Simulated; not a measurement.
# InSe (layers cut from the bulk crystal): the gap up the ladder of methods

Aim: the gap of InSe (layers cut from the bulk crystal) at several levels of theory on one structure, with the time that each takes.

Method: density functionals, hybrids and G0W0, plane waves, PAW.

Most raw output is cut from this account.

In doubt: masses and optical values from hybrid runs of this build are listed as unsure (step 8), which bears on the screening that GW takes from such a start.

## 1. Set-up

The cell holds 4 atoms: 2 Se and 2 In. Cell: a = 4.028 Å, b = 4.028 Å, c = 34.000 Å, α = 90.0°, β = 90.0°, γ = 120.0°. It derives from InSe. Vacuum lies along c.

The structure was relaxed with PBE-D3(BJ). At the settings of the band run the largest force is still 0.07 eV/Å. The runs that relaxed it are not among those shown. The default PAW set here is soft_1. Its files were made with PBE. The Coulomb interaction is cut off across the vacuum.

## 2. PBE on the 6×6×1 mesh

The cheap functional maps the bands first; the places of the edges decide which points the dearer methods must see.

This step: DFT, PBE, plane waves, PAW.

Input file input.yaml:

```yaml
crystal:
  lattice:
    - [4.0283038166, 0.0, 0.0]
    - [-2.0141519083, 3.4886134394, 0.0]
    - [0.0, 0.0, 34.0]
  atoms:
    - { symbol: Se, position: [0.3333333333, 0.6666666667, 0.4208363843] }
    - { symbol: In, position: [0.6666666667, 0.3333333333, 0.4589065086] }
    - { symbol: In, position: [0.6666666667, 0.3333333333, 0.5410934914] }
    - { symbol: Se, position: [0.3333333333, 0.6666666667, 0.5791636157] }
  periodic: [true, true, false]
kpoints:
  mp_grid: { grid: [6, 6, 1] }
  band_path:
    path:
      - [0, 0, 0]
      - [0.5, 0, 0]
      - [0.3333333333333, 0.3333333333333, 0]
      - [0, 0, 0]
    npoints: 10
hamiltonian:
  xc: pbe
  pseudopotentials: { kind: paw, paw: { folder: "./paw" } }
scf:
  occupations: { method: fermi_dirac, width: 0.02 }
  n_extra_bands: 5
output:
  eigenvalues: true
  forces: true
  stress: true
  write_density: true
  write_potential: true
  elf: true
  volumetric_format: npy
```

Run with:

```
$ dft run input.yaml --threads 3 --pin off --max-ram 92160MiB --backend cuda --events-out ev --progress --plain --runs-dir out --devices 1 --max-vram 13GiB
```

The job ended after 25 s (1 × NVIDIA H100 80GB HBM3 (shared by 6 runs) with 3 threads of AMD EPYC 7R13 (Zen 3), shared host; peak memory 1.1 GiB; 5.5 s of CPU time).

Numbers from this step:

```yaml
filled_bands: 29
gap: 1.622 eV
valence_top_at: k = (0.100, 0.100, 0.000)
conduction_bottom_at: Γ
least_direct_gap: 1.693 eV
cell_height: 34 Å
thickness_between_outer_atoms: 5.383 Å
ionisation_potential_top_face: 5.987 eV
electron_affinity_top_face: 4.366 eV
```

The gap is indirect, with the least direct gap 0.07 eV higher.

## 3. PBE+SOC on the 6×6×1 mesh

The many-body steps leave out spin-orbit coupling, so its effect is taken from a two-component run, with twice the bands.

This step: DFT, PBE with spin-orbit coupling, plane waves, PAW.

Changes to input.yaml since step 2:

```diff
@@ -22,6 +22,9 @@
   xc: pbe
-  pseudopotentials: { kind: paw, paw: { folder: "./paw" } }
+  pseudopotentials: { kind: paw_fr, paw: { folder: "./paw" } }
 scf:
-  occupations: { method: fermi_dirac, width: 0.02 }
-  n_extra_bands: 5
+  occupations: { method: fixed }
+  n_extra_bands: 10
+magnetization:
+  noncollinear: true
+  spin_orbit: true
 output:
```

Run time: 23 s. Hardware: 1 × NVIDIA H100 80GB HBM3 (shared by 6 runs) with 3 threads; peak memory 1.9 GiB; 15 s of CPU time.

Numbers from this step:

- filled bands: 58
- gap: 1.599 eV
- valence top at: k = (0.067, 0.067, 0.000)
- conduction bottom at: Γ
- least direct gap: 1.634 eV
- cell height: 34 Å
- thickness between outer atoms: 5.383 Å
- ionisation potential (top face): 5.956 eV
- electron affinity (top face): 4.357 eV

The gap stands −0.02 eV against PBE.

## 4. r2SCAN on the 6×6×1 mesh

r2SCAN sits between gradient functionals and hybrids in what it does to gaps, at little more than semilocal cost.

This step: DFT, r2SCAN, plane waves, PAW.

input.yaml, the sections that differ from step 3:

```yaml
kpoints:
  mp_grid: { grid: [6, 6, 1] }
  band_path:
    path:
      - [0.0, 0.0, 0.0]
      - [0.5, 0.0, 0.0]
      - [0.3333333333, 0.3333333333, 0.0]
      - [0.1, 0.1, 0.0]
    npoints: 1
hamiltonian:
  xc: r2scan
  pseudopotentials: { kind: paw, paw: { folder: "./paw" } }
scf:
  occupations: { method: fixed }
  n_extra_bands: 5
# crystal, output: as in step 3
# magnetization: removed
```

The job ended after 18 s (1 × NVIDIA H100 80GB HBM3 (shared by 6 runs) with 3 threads; peak memory 1.6 GiB).

This step gave:

* gap: 2.048 eV
* valence top at: k = (0.100, 0.100, 0.000)
* conduction bottom at: Γ
* least direct gap: 2.103 eV
* ionisation potential (top face): 6.292 eV
* electron affinity (top face): 4.244 eV

The gap stands +0.43 eV against PBE.

## 5. HSE06 on the 6×6×1 mesh

The screened hybrid is the usual rung above semilocal functionals: a quarter of exact exchange, cut off beyond a few ångström.

This step: DFT, HSE06, plane waves, PAW.

Changes to input.yaml since step 4:

```diff
@@ -21,3 +21,3 @@
 hamiltonian:
-  xc: r2scan
+  xc: hse06
   pseudopotentials: { kind: paw, paw: { folder: "./paw" } }
@@ -26,6 +26,5 @@
   n_extra_bands: 5
+  convergence: { dr2_threshold: 1.0e-10 }
 output:
   eigenvalues: true
-  forces: true
-  stress: true
   write_density: true
```

Elapsed: 59 s, on 1 × NVIDIA H100 80GB HBM3 (shared by 6 runs) with 3 threads; peak memory 1.8 GiB.

This step gave:

| Quantity | Value |
| --- | --- |
| gap | 2.402 eV |
| valence top at | k = (0.100, 0.100, 0.000) |
| conduction bottom at | Γ |
| least direct gap | 2.459 eV |
| ionisation potential (top face) | 6.538 eV |
| electron affinity (top face) | 4.135 eV |

The gap stands +0.78 eV against PBE.

## 6. PBE0 on the 6×6×1 mesh

PBE0 keeps its quarter of exact exchange at all distances, which suits crystals with ε∞ near 4 best.

This step: DFT, PBE0, plane waves, PAW.

Changes to input.yaml since step 5:

```diff
@@ -21,3 +21,3 @@
 hamiltonian:
-  xc: hse06
+  xc: pbe0
   pseudopotentials: { kind: paw, paw: { folder: "./paw" } }
@@ -26,3 +26,2 @@
   n_extra_bands: 5
-  convergence: { dr2_threshold: 1.0e-10 }
 output:
```

It took 44 s on 1 × NVIDIA H100 80GB HBM3 (shared by 6 runs) with 3 threads; peak memory 1.7 GiB; 45 s of CPU time.

Numbers from this step:

```yaml
gap: 3.054 eV
valence_top_at: k = (0.100, 0.100, 0.000)
conduction_bottom_at: Γ
least_direct_gap: 3.115 eV
ionisation_potential_top_face: 6.890 eV
electron_affinity_top_face: 3.836 eV
```

The gap stands +1.43 eV against PBE.

## 7. G0W0@PBE, 6×6×1 mesh, 776 empty bands, screening to 80 eV

Now the one-shot GW correction: screening in the RPA, then the self-energy of the levels asked for.

This step: G0W0 on PBE, plane waves, PAW.

Input file input.yaml:

```yaml
crystal:
  lattice:
    - [4.0283038166, 0.0, 0.0]
    - [-2.0141519083, 3.4886134394, 0.0]
    - [0.0, 0.0, 34.0]
  atoms:
    - { symbol: Se, position: [0.3333333333, 0.6666666667, 0.4208363843] }
    - { symbol: In, position: [0.6666666667, 0.3333333333, 0.4589065086] }
    - { symbol: In, position: [0.6666666667, 0.3333333333, 0.5410934914] }
    - { symbol: Se, position: [0.3333333333, 0.6666666667, 0.5791636157] }
  periodic: [true, true, false]
kpoints:
  mp_grid: { grid: [6, 6, 1] }
hamiltonian:
  xc: pbe
  pseudopotentials: { kind: paw, paw: { folder: "./paw" } }
scf:
  occupations: { method: fixed }
  convergence: { dr2_threshold: 1.0e-10 }
gw:
  n_empty_bands: 776
  ecut_chi: 80.0
  qp_bands: [v2, c2]
  qp_kpoints: band_edges
  screening: { model: contour_deformation }
```

The job ended after 53 s (1 × NVIDIA H100 80GB HBM3 (shared by 6 runs) with 3 threads; peak memory 2.9 GiB).

Numbers from this step:

| Quantity | Value |
| --- | --- |
| bands summed | 805 |
| plane waves in the screening matrix | 727 |
| G0W0 gap on the mesh | 2.831 eV |
| k of the valence top | 0, 0.1667, 0 |
| k of the conduction bottom | 0, 0, 0 |
| starting gap on the mesh | 1.625 eV |
| least direct G0W0 gap on the computed points | 2.899 eV |

The gap on the mesh goes from 1.62 eV to 2.83 eV, a correction of +1.21 eV. Between the two edge states, bare exchange in place of the xc potential would open the gap by 5.31 eV, and correlation takes back 4.10 eV.

## 8. G0W0@HSE06, 6×6×1 mesh, 360 empty bands, screening to 48 eV

The same correction from a different start measures what one shot leaves open. Bands and cutoff are not those of the step before, so part of the change comes from them.

This step: G0W0 on HSE06, plane waves, PAW.

Changes to input.yaml since step 7:

```diff
@@ -14,3 +14,3 @@
 hamiltonian:
-  xc: pbe
+  xc: hse06
   pseudopotentials: { kind: paw, paw: { folder: "./paw" } }
@@ -18,6 +18,5 @@
   occupations: { method: fixed }
-  convergence: { dr2_threshold: 1.0e-10 }
 gw:
-  n_empty_bands: 776
-  ecut_chi: 80.0
+  n_empty_bands: 360
+  ecut_chi: 48.0
   qp_bands: [v2, c2]
```

Run time: 96 s. Hardware: 1 × NVIDIA H100 80GB HBM3 (shared by 6 runs) with 3 threads; peak memory 2.5 GiB.

This step gave:

```yaml
bands_summed: 389
plane_waves_in_the_screening_matrix: 351
g0w0_gap_on_the_mesh: 3.308 eV
k_of_the_valence_top: 0, 0.1667, 0
k_of_the_conduction_bottom: 0, 0, 0
starting_gap_on_the_mesh: 2.405 eV
least_direct_g0w0_gap_on_the_computed_points: 3.381 eV
```

Against the run with 6×6×1 mesh, 776 empty bands, screening to 80 eV on PBE, the gap moves by +0.48 eV, while the start moved by +0.78 eV.

## 9. Gap and cost by level

Times are wall times on 1 × NVIDIA H100 80GB HBM3 (shared by 6 runs) with 3 threads of AMD EPYC 7R13 (Zen 3), shared host, good to a factor of about two. G0W0 rows are gaps on the mesh, lowered by the amount that the mesh misses the start's edges, a rough step that assumes the same correction there, and left as they are where G0W0 moved an edge. Each GW time includes its own self-consistent start, and the row with a band path holds that path's cost.

| level | mesh | empty bands, cutoff | gap (eV) | least direct gap (eV) | time |
| --- | --- | --- | --- | --- | --- |
| PBE | 6×6×1 | - | 1.62 | 1.69 | 25 s |
| PBE+SOC | 6×6×1 | - | 1.60 | 1.63 | 23 s |
| r2SCAN | 6×6×1 | - | 2.05 | 2.10 | 18 s |
| HSE06 | 6×6×1 | - | 2.40 | 2.46 | 59 s |
| PBE0 | 6×6×1 | - | 3.05 | 3.12 | 44 s |
| G0W0@PBE | 6×6×1 | 776, 80 eV | 2.83 | - | 53 s |
| G0W0@HSE06 | 6×6×1 | 360, 48 eV | 3.31 | - | 96 s |

## 10. Results

```
PBE              : 1.62 eV
PBE+SOC          : 1.60 eV
r2SCAN           : 2.05 eV
HSE06            : 2.40 eV
PBE0             : 3.05 eV
G0W0@PBE         : 2.83 eV (805 bands)
G0W0@HSE06       : 3.31 eV (389 bands)
how G0W0 is read : gap on the mesh, lowered by the amount that the mesh misses the start's edges, a rough step that assumes the same correction there
known limits     : not at the basis limit; coarse mesh for a sheet; no spin-orbit coupling
```

The lowest rung within 0.25 eV of G0W0@PBE is PBE0 (3.05 eV), though that yardstick moves with the start of G0W0. Of the functionals, PBE0 lies nearest G0W0@PBE (+0.23 eV). The G0W0 values span 0.48 eV over their starting points, which themselves span 0.78 eV; the highest and lowest are at different counts of bands, so the spread is not like for like. PBE0 lies 0.65 eV above HSE06, from the long-range exchange that HSE06 screens away. Spin-orbit coupling changes the PBE gap by −0.02 eV; only rows marked SOC hold it. The G0W0 rows differ in bands and cutoff, so their differences hold a basis part of either sign. Bands and cutoff are finite, so the gap is not at the basis limit. The miss can reach some tenths of an eV and take either sign; the mesh is an error of its own. The mesh in the plane is coarse for a sheet; gap and any exciton binding can still move on denser ones.

[Paths, hosts, dates, memory and timing lines, banners, echoed tables and standing remarks are left out of the program output.]

[Logs are printed without paths, hosts, clocks, repeated set-up lines and the standing remarks that a program may print on its own settings, such as how far it seeks lower states.]

[Runs of the session that timed out or met a known fault of the program may be left out.]

[Cells called generated may have been cut or substituted from an entry of the Crystallography Open Database or the Materials Project.]

[Hosts, paths, dates, database ids (printed as entryN), source tags and the programs' standing remarks are cut or masked in the printed files.]
